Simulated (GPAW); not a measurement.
# Cu K-edge XANES of KCuCl3 (Pm-3m)

Aim: the near-edge shape at the Cu K edge of KCuCl3 (Pm-3m), and what the core hole does to it.

Main program and level: GPAW 26.7.0; X-ray absorption from dipole matrix elements to empty bands, plane-wave PAW LDA.

This is a report of a sequence of runs, with most program output left out.

## Step 1: Starting point

Symmetry: Pm-3m, No. 221, cubic system. The conventional cell has a = 4.798 Å, b = 4.798 Å, c = 4.798 Å, α = 90.00°, β = 90.00°, γ = 90.00°. Nearest to Cu lie 6 Cl at 2.40 Å. K has 12 Cl at 3.39 Å nearest. Nearest to Cl lie 2 Cu at 2.40 Å and 4 K at 3.39 Å. Farther neighbours and most contacts between anions are not listed.

Structure file:

```cif
data_structure
_symmetry_space_group_name_H-M 'Pm-3m'
_symmetry_Int_Tables_number 221
_cell_length_a 4.7981
_cell_length_b 4.7981
_cell_length_c 4.7981
_cell_angle_alpha 90.000
_cell_angle_beta 90.000
_cell_angle_gamma 90.000
_cell_volume 110.46
loop_
_atom_site_label
_atom_site_type_symbol
_atom_site_symmetry_multiplicity
_atom_site_Wyckoff_symbol
_atom_site_fract_x
_atom_site_fract_y
_atom_site_fract_z
_atom_site_occupancy
Cu1 Cu 1 b 0.50000 0.50000 0.50000 1
K1 K 1 a 0.00000 0.00000 0.00000 1
Cl1 Cl 3 c 0.50000 0.50000 0.00000 1
```

## Step 2: Ground state of the crystal

The ground state comes first: it tells whether the system has a gap, which decides how the excited electron is treated.

scf.py

```python
import numpy as np
from ase import Atoms
from ase.parallel import parprint, paropen
from gpaw import GPAW, PW, FermiDirac, Mixer, MixerDif, setup_paths
from gpaw.test import gen
setup_paths.insert(0, '.')
gen('Cu', name='nch1s', xcname='LDA', corehole=(1, 0, 0), write_xml=True)
from gpaw.mpi import world
world.barrier()

atoms = Atoms('CuKCl3',
    cell=[[4.79805202, 0, 0],
     [0, 4.79805202, 0],
     [0, 0, 4.79805202]],
    scaled_positions=[[0.5, 0.5, 0.5],
     [0, 0, 0],
     [0.5, 0.5, 0],
     [0.5, 0, 0.5],
     [0, 0.5, 0.5]],
    magmoms=[1.0, 0.0, 0.0, 0.0, 0.0],
    pbc=True)
atoms.calc = calc = GPAW(legacy_gpaw=True, mode=PW(430, force_complex_dtype=True), xc='LDA', setups={0: 'nch1s'},
    kpts={'size': (5, 5, 5), 'gamma': True}, occupations=FermiDirac(0.05),
    charge=0, mixer=MixerDif(0.05, 8, 50), maxiter=150,
    convergence={'density': 0.0001, 'eigenstates': 1e-6}, txt='scf.txt')
energy = atoms.get_potential_energy() + calc.get_reference_energy()
ef = calc.get_fermi_level()
out = dict(energy=energy, fermi=ef, forces=atoms.get_forces().tolist(), magmoms=atoms.get_magnetic_moments().tolist())
parprint(f'all-electron energy {energy:.4f} eV, Fermi level {ef:.4f} eV')
ev = np.array([[calc.get_eigenvalues(k, s) for k in range(len(calc.get_ibz_k_points()))] for s in range(calc.get_number_of_spins())])
out['homo'], out['lumo'], out['counts'] = ev[ev < ef].max(), ev[ev > ef].min(), sorted(set((ev < ef).sum((0, 2)).tolist()))
out['filled'] = (ev[:, 0] < ef).sum(1).tolist()
import json
with paropen('out.json', 'w') as f:
    json.dump(out, f)
```

On the command line:

```bash
$ OMP_NUM_THREADS=1 mpirun -n 4 gpaw python scf.py
```

Run time: 9.1 s. Hardware: 4 MPI ranks of Intel Xeon 6975P-C (Granite Rapids), shared host; peak memory 0.18 GiB; 35 s of CPU time.

The mesh shows no gap, so the system is treated as a metal and the core electron is put at the Fermi level (neutral cell).

## Step 3: Spectrum without a core hole, Cu atom 1

Without a hole the spectrum is the empty density of states of the right symmetry on the absorber, weighted by matrix elements. It needs only the small cell and serves as the baseline. The data set with a hole of occupation 0 only carries the core orbital.

The absorber has 6 Cl at 2.40 Å (octahedral, site symmetry m-3m).

xas.py

```python
import numpy as np
from ase import Atoms
from ase.parallel import parprint, paropen
from gpaw import GPAW, PW, FermiDirac, Mixer, MixerDif, setup_paths
from gpaw.test import gen
setup_paths.insert(0, '.')
gen('Cu', name='nch1s', xcname='LDA', corehole=(1, 0, 0), write_xml=True)
from gpaw.mpi import world
world.barrier()

atoms = Atoms('CuKCl3',
    cell=[[4.79805202, 0, 0],
     [0, 4.79805202, 0],
     [0, 0, 4.79805202]],
    scaled_positions=[[0.5, 0.5, 0.5],
     [0, 0, 0],
     [0.5, 0.5, 0],
     [0.5, 0, 0.5],
     [0, 0.5, 0.5]],
    magmoms=[1.0, 0.0, 0.0, 0.0, 0.0],
    pbc=True)
atoms.calc = calc = GPAW(legacy_gpaw=True, mode=PW(430, force_complex_dtype=True), xc='LDA', setups={0: 'nch1s'},
    kpts={'size': (7, 7, 7), 'gamma': True}, occupations=FermiDirac(0.1),
    charge=0, mixer=MixerDif(0.05, 8, 50), maxiter=150,
    convergence={'density': 0.0001, 'eigenstates': 1e-6}, txt='scf.txt')
energy = atoms.get_potential_energy() + calc.get_reference_energy()
ef = calc.get_fermi_level()
out = dict(energy=energy, fermi=ef, forces=atoms.get_forces().tolist(), magmoms=atoms.get_magnetic_moments().tolist())
parprint(f'all-electron energy {energy:.4f} eV, Fermi level {ef:.4f} eV')
ev = np.array([[calc.get_eigenvalues(k, s) for k in range(len(calc.get_ibz_k_points()))] for s in range(calc.get_number_of_spins())])
out['homo'], out['lumo'], out['counts'] = ev[ev < ef].max(), ev[ev > ef].min(), sorted(set((ev < ef).sum((0, 2)).tolist()))
out['filled'] = (ev[:, 0] < ef).sum(1).tolist()

from ase.units import Ha
from gpaw.xas import dipole_matrix_elements
nb = int(calc.get_number_of_electrons() / 2) + 69
top, nb = nb, nb + 8 + nb // 12
nscf = calc.fixed_density(kpts={'size': (4, 4, 4), 'gamma': True}, nbands=nb,
    convergence={'bands': top, 'eigenstates': 5e-3}, maxiter=60, txt='nscf.txt')
cell = atoms.cell.array
ops = [cell.T @ U.T @ np.linalg.inv(cell.T) for U in nscf.wfs.kd.symmetry.op_scc]
E = np.arange(-25, 34, 0.1)
fwhm = np.interp(E, [4, 25], [1.55, 3.5])
Y, X, zero, highest = 0, 0, 1e9, 1e9
for spin in range(nscf.get_number_of_spins()):
    wfs = nscf.wfs
    mine = wfs.bd.get_slice()  # this rank's bands
    A = dipole_matrix_elements(wfs.setups[0])
    eps = np.zeros((wfs.kd.nibzkpts, nb))
    d = np.zeros((3, A.shape[1], wfs.kd.nibzkpts, nb), complex)
    for kpt in wfs.kpt_u:
        if kpt.s == spin and 0 in kpt.P_ani:
            eps[kpt.k, mine] = kpt.eps_n * Ha
            d[:, :, kpt.k, mine] = (kpt.weight * wfs.nspins / 2) ** 0.5 * np.inner(A, kpt.P_ani[0])
    world.sum(eps)
    world.sum(d)
    T = np.einsum('amkn,bmkn->abkn', d, d.conj()).real
    T = sum(np.einsum('ai,ijkn,bj->abkn', R, T, R) for R in ops) / len(ops)
    empty = eps > ef
    zero, highest = min(zero, eps[empty].min()), min(highest, eps[:, top - 1].min())
    lines = [(eps, T, empty)] if spin == 0 else lines + [(eps, T, empty)]
for eps, T, empty in lines:
    f = np.einsum('aakn->akn', T).reshape(3, -1)
    x = eps.ravel() - zero
    w = np.interp(x, E, fwhm) / 2.35482
    g = np.exp(-0.5 * ((E[:, None] - x) / w) ** 2) / (w * (2 * np.pi) ** 0.5)
    Y = Y + (f * empty.ravel()) @ g.T
    X = X + (f * ~empty.ravel()) @ g.T
out.update(E=E.round(2).tolist(), xas=Y.tolist(), xes=X.tolist(), zero=zero, valid=highest - zero, nk=len(eps), nb=nb)
for i in range(0, len(E), 10):
    parprint(f'{E[i]:7.2f}', *(f'{v:10.3e}' for v in Y[:, i]))
import json
with paropen('out.json', 'w') as f:
    json.dump(out, f)
```

On the command line:

```bash
$ OMP_NUM_THREADS=1 mpirun -n 4 gpaw python xas.py
```

It took 20 s on 4 MPI ranks; peak memory 0.26 GiB; 77 s of CPU time.

The Cu K spectrum, Cu atom 1, no core hole (energy from the lowest empty level; intensity scaled to a mean of 1 over the first 20 eV):

```
E (eV)  intensity
  -2.0       0.00
  -1.5       0.00
  -1.0       0.01
  -0.5       0.02
   0.0       0.03
   0.5       0.02
   1.0       0.01
   1.5       0.00
   2.0       0.00
   2.5       0.01
   3.0       0.05
   3.5       0.12
   4.0       0.20
   4.5       0.27
   5.0       0.33
   5.5       0.46
   6.0       0.69
   6.5       0.96
   7.0       1.22
   7.5       1.41
   8.0       1.55
   8.5       1.64
   9.0       1.74
   9.5       1.85
  10.0       1.88
  10.5       1.76
  11.0       1.54
  11.5       1.35
  12.0       1.22
  12.5       1.17
  13.0       1.18
  13.5       1.21
  14.0       1.20
  14.5       1.11
  15.0       0.98
  15.5       0.89
  16.0       0.90
  16.5       1.00
  17.0       1.17
  17.5       1.38
  18.0       1.57
  18.5       1.71
  19.0       1.74
  19.5       1.63
  20.0       1.42
  20.5       1.18
  21.0       0.97
  21.5       0.85
  22.0       0.81
  22.5       0.82
  23.0       0.85
  23.5       0.87
  24.0       0.89
  24.5       0.92
  25.0       0.98
  25.5       1.05
  26.0       1.12
  26.5       1.17
  27.0       1.20
  27.5       1.20
  28.0       1.20
  28.5       1.21
  29.0       1.24
  29.5       1.30
  30.0       1.38
  30.5       1.44
  31.0       1.47
  31.5       1.44
  32.0       1.37
```

Main maxima below 30 eV (height): 9.8 eV (1.89), 13.6 eV (1.22) and 18.8 eV (1.74). A K edge sees empty p states on the absorber.

The same matrix elements for filled bands give the Cu K emission of Cu atom 1 (ground-state approximation; energy from the lowest empty level, largest value 1):

```
E (eV)  emission
-24.00      0.00
-23.25      0.00
-22.50      0.00
-21.75      0.00
-21.00      0.00
-20.25      0.00
-19.50      0.00
-18.75      0.00
-18.00      0.00
-17.25      0.00
-16.50      0.00
-15.75      0.01
-15.00      0.08
-14.25      0.17
-13.50      0.12
-12.75      0.02
-12.00      0.00
-11.25      0.00
-10.50      0.00
 -9.75      0.00
 -9.00      0.00
 -8.25      0.00
 -7.50      0.00
 -6.75      0.02
 -6.00      0.10
 -5.25      0.35
 -4.50      0.84
 -3.75      0.91
 -3.00      0.39
 -2.25      0.20
 -1.50      0.24
 -0.75      0.29
  0.00      0.21
  0.75      0.05
  1.50      0.00
  2.25      0.00
  3.00      0.00
```

Emission maxima: -14.2 eV (0.17), -4.0 eV (1.00) and -0.8 eV (0.29).

## Step 4: Supercell without a hole, the energy reference

The photon energy needs a difference of total energies, so the cell and mesh of the coming hole run are first run without a hole.

Edit scf.py of step 2 so:

```diff
@@ -10,15 +10,20 @@
 
-atoms = Atoms('CuKCl3',
-    cell=[[4.79805202, 0, 0],
-     [0, 4.79805202, 0],
-     [0, 0, 4.79805202]],
-    scaled_positions=[[0.5, 0.5, 0.5],
+atoms = Atoms('Cu2K2Cl6',
+    cell=[[4.79805202, 0, 4.79805202],
+     [0, 4.79805202, 4.79805202],
+     [-4.79805202, 0, 4.79805202]],
+    scaled_positions=[[0.25, 0.5, 0.75],
+     [0.75, 0.5, 0.25],
      [0, 0, 0],
+     [0.5, 0, 0.5],
+     [0, 0.5, 0.5],
      [0.5, 0.5, 0],
-     [0.5, 0, 0.5],
-     [0, 0.5, 0.5]],
-    magmoms=[1.0, 0.0, 0.0, 0.0, 0.0],
+     [0.5, 0, 0],
+     [0, 0, 0.5],
+     [0, 0.5, 0],
+     [0.5, 0.5, 0.5]],
+    magmoms=[1.0, 1.0, 0.0, 0.0, 0.0, 0.0, 0.0, 0.0, 0.0, 0.0],
     pbc=True)
 atoms.calc = calc = GPAW(legacy_gpaw=True, mode=PW(430, force_complex_dtype=True), xc='LDA', setups={0: 'nch1s'},
-    kpts={'size': (5, 5, 5), 'gamma': True}, occupations=FermiDirac(0.05),
+    kpts={'size': (4, 4, 4), 'gamma': True}, occupations=FermiDirac(0.1),
     charge=0, mixer=MixerDif(0.05, 8, 50), maxiter=150,
```

On the command line:

```bash
$ OMP_NUM_THREADS=1 mpirun -n 4 gpaw python scf.py
```

Elapsed: 23 s, on 4 MPI ranks; peak memory 0.35 GiB.

Reference energy: -197734.865 eV with the cores included.

## Step 5: Spectrum with XCH, Cu atom 1

The holes are 6.8 Å apart. In GPAW the data set carries the hole's charge, so charge=0 means a charged cell and charge=-1 a neutral one. The excited electron is kept in the cell, where it fills the lowest empty states and screens the hole. After the field has converged, empty bands are computed with the density fixed and the dipole matrix elements are summed.

Edit xas.py of step 3 so:

```diff
@@ -6,3 +6,3 @@
 setup_paths.insert(0, '.')
-gen('Cu', name='nch1s', xcname='LDA', corehole=(1, 0, 0), write_xml=True)
+gen('Cu', name='fch1s', xcname='LDA', corehole=(1, 0, 1), write_xml=True)
 from gpaw.mpi import world
@@ -10,16 +10,21 @@
 
-atoms = Atoms('CuKCl3',
-    cell=[[4.79805202, 0, 0],
-     [0, 4.79805202, 0],
-     [0, 0, 4.79805202]],
-    scaled_positions=[[0.5, 0.5, 0.5],
+atoms = Atoms('Cu2K2Cl6',
+    cell=[[4.79805202, 0, 4.79805202],
+     [0, 4.79805202, 4.79805202],
+     [-4.79805202, 0, 4.79805202]],
+    scaled_positions=[[0.25, 0.5, 0.75],
+     [0.75, 0.5, 0.25],
      [0, 0, 0],
+     [0.5, 0, 0.5],
+     [0, 0.5, 0.5],
      [0.5, 0.5, 0],
-     [0.5, 0, 0.5],
-     [0, 0.5, 0.5]],
-    magmoms=[1.0, 0.0, 0.0, 0.0, 0.0],
+     [0.5, 0, 0],
+     [0, 0, 0.5],
+     [0, 0.5, 0],
+     [0.5, 0.5, 0.5]],
+    magmoms=[1.0, 1.0, 0.0, 0.0, 0.0, 0.0, 0.0, 0.0, 0.0, 0.0],
     pbc=True)
-atoms.calc = calc = GPAW(legacy_gpaw=True, mode=PW(430, force_complex_dtype=True), xc='LDA', setups={0: 'nch1s'},
-    kpts={'size': (7, 7, 7), 'gamma': True}, occupations=FermiDirac(0.1),
-    charge=0, mixer=MixerDif(0.05, 8, 50), maxiter=150,
+atoms.calc = calc = GPAW(legacy_gpaw=True, mode=PW(430, force_complex_dtype=True), xc='LDA', setups={0: 'fch1s'},
+    kpts={'size': (4, 4, 4), 'gamma': True}, occupations=FermiDirac(0.1),
+    charge=-1, mixer=MixerDif(0.05, 8, 50), maxiter=150,
     convergence={'density': 0.0001, 'eigenstates': 1e-6}, txt='scf.txt')
@@ -35,3 +40,3 @@
 from gpaw.xas import dipole_matrix_elements
-nb = int(calc.get_number_of_electrons() / 2) + 69
+nb = int(calc.get_number_of_electrons() / 2) + 134
 top, nb = nb, nb + 8 + nb // 12
@@ -41,3 +46,3 @@
 ops = [cell.T @ U.T @ np.linalg.inv(cell.T) for U in nscf.wfs.kd.symmetry.op_scc]
-E = np.arange(-25, 34, 0.1)
+E = np.arange(-6, 34, 0.1)
 fwhm = np.interp(E, [4, 25], [1.55, 3.5])
```

On the command line:

```bash
$ OMP_NUM_THREADS=1 mpirun -n 4 gpaw python xas.py
```

Run time: 73 s. Hardware: 4 MPI ranks; peak memory 0.53 GiB; 4.8 min of CPU time.

The Cu K spectrum, Cu atom 1, excited-electron core hole (neutral cell) (energy from the lowest empty level; intensity scaled to a mean of 1 over the first 20 eV):

```
E (eV)  intensity
  -2.0       0.00
  -1.5       0.00
  -1.0       0.01
  -0.5       0.03
   0.0       0.03
   0.5       0.03
   1.0       0.01
   1.5       0.01
   2.0       0.02
   2.5       0.04
   3.0       0.06
   3.5       0.12
   4.0       0.20
   4.5       0.35
   5.0       0.57
   5.5       0.81
   6.0       1.00
   6.5       1.20
   7.0       1.47
   7.5       1.78
   8.0       2.03
   8.5       2.14
   9.0       2.10
   9.5       1.89
  10.0       1.59
  10.5       1.32
  11.0       1.14
  11.5       1.05
  12.0       1.03
  12.5       1.08
  13.0       1.16
  13.5       1.19
  14.0       1.13
  14.5       0.99
  15.0       0.85
  15.5       0.81
  16.0       0.88
  16.5       1.02
  17.0       1.19
  17.5       1.33
  18.0       1.42
  18.5       1.45
  19.0       1.43
  19.5       1.34
  20.0       1.21
  20.5       1.06
  21.0       0.93
  21.5       0.83
  22.0       0.76
  22.5       0.71
  23.0       0.69
  23.5       0.69
  24.0       0.72
  24.5       0.80
  25.0       0.90
  25.5       1.01
  26.0       1.10
  26.5       1.16
  27.0       1.19
  27.5       1.19
  28.0       1.17
  28.5       1.17
  29.0       1.19
  29.5       1.22
  30.0       1.24
  30.5       1.25
  31.0       1.24
  31.5       1.20
  32.0       1.13
```

Main maxima below 30 eV (height): 8.6 eV (2.15), 13.4 eV (1.19) and 18.6 eV (1.45). 

The total-energy difference is 8960.33 eV.

## Step 6: With and without the hole

Both curves are counted from their own zero, so only the shift of weight within the empty states shows.

```
E (eV)  no hole   XCH
  -2.0     0.00  0.00
  -1.0     0.01  0.01
   0.0     0.03  0.03
   1.0     0.01  0.01
   2.0     0.00  0.02
   3.0     0.05  0.06
   4.0     0.20  0.20
   5.0     0.33  0.57
   6.0     0.69  1.00
   7.0     1.22  1.47
   8.0     1.55  2.03
   9.0     1.74  2.10
  10.0     1.88  1.59
  11.0     1.54  1.14
  12.0     1.22  1.03
  13.0     1.18  1.16
  14.0     1.20  1.13
  15.0     0.98  0.85
  16.0     0.90  0.88
  17.0     1.17  1.19
  18.0     1.57  1.42
  19.0     1.74  1.43
  20.0     1.42  1.21
  21.0     0.97  0.93
  22.0     0.81  0.76
  23.0     0.85  0.69
  24.0     0.89  0.72
  25.0     0.98  0.90
  26.0     1.12  1.10
  27.0     1.20  1.19
  28.0     1.20  1.17
  29.0     1.24  1.19
  30.0     1.38  1.24
  31.0     1.47  1.24
  32.0     1.37  1.13
```

With each curve scaled to its own mean, the area from −2 to 6 eV with the hole is 1.4 against 0.9, and the centre of weight from −1 to 20 eV moves by -0.6 eV: the hole pulls the absorber's empty states down.

## Step 7: Runs not followed above

These runs aren't followed: redraws of a spectrum that repeat one shown, runs with a planted fault or a state judged unsound, or a program's part that gave no sound spectrum.

| program | step | status | elapsed |
| --- | --- | --- | --- |
| GPAW | spectrum with XCH | converged | 18 s |

## Step 8: Outcome

| Item | Value |
| --- | --- |
| absorber and edge | Cu K, atom 1 of the ground-state input (counted from 1) |
| surroundings | 6 Cl at 2.40 Å (octahedral, site symmetry m-3m) |
| highest intensity below 24 eV | 8.6 eV above the zero, height 2.15 |
| photon energy of the zero (spin-polarised hole, raw) | 8960.3 eV (LDA puts this hole about 18 eV below PBE, itself good to a few eV) |

In words: The Cu K edge of atom 1, with 6 Cl at 2.40 Å (octahedral, site symmetry m-3m), has its highest intensity of the first 24 eV at 8.6 eV above the zero, near 8969 eV in photon energy (LDA puts this hole about 18 eV below PBE, itself good to a few eV), 2.2 times the mean level of the first 20 eV (Gaussian full width 1.55 eV up to 4 eV, rising linearly to 3.5 eV at 25 eV). With each curve scaled to its own mean, the area from −2 to 6 eV with the hole is 1.4 against 0.9, and the centre of weight from −1 to 20 eV moves by -0.6 eV: the hole pulls the absorber's empty states down. 2 further runs of this session are left out of this account as redundant. The hole lies in one spin channel, while the script sums the empty states of both and takes the lower zero; where the two channels are split, this blurs and shifts the curve. The script folds with a Gaussian, whereas the core hole's own line is a Lorentzian, so the onset is too steep and the first peak too high. The unit cell's mesh shows no gap over 0.35 eV. That is right for a metallic compound; for a small-gap or correlated insulator it would be the fault of the functional or of the assumed magnetic order, and the hole would be screened too well. Quadrupole 1s→3d transitions, which feed the pre-edge, are not in the dipole spectrum. The starting moments shrank to 0.00 μB or less, so this is hardly a magnetic state. The mesh is coarse (0.33 Å⁻¹ between points), so small maxima may be mesh ripples. Lifetime broadening is put in by hand, and intensities beyond about 20 eV depend on it and on the partial waves; weight that the partial waves miss at high energy is lost. The structure is a computed Materials Project entry and may be a hypothetical form.

[Logs are printed without paths, hosts, clocks, repeated set-up lines and the standing remarks that a program may print on its own settings, such as how far it seeks lower states.]

[Hosts, paths, dates, database ids (printed as entryN), source tags and the programs' standing remarks are cut or masked in the printed files.]

[Lists of maxima count a maximum above −3 eV only where it reaches 4 % of the highest in the window and stands out from its surroundings by 2 % of it (1.5 % where it reaches 55 %); shoulders and weaker maxima are passed over, and of the rest the first, up to two pre-edge ones and the few strongest are named.]
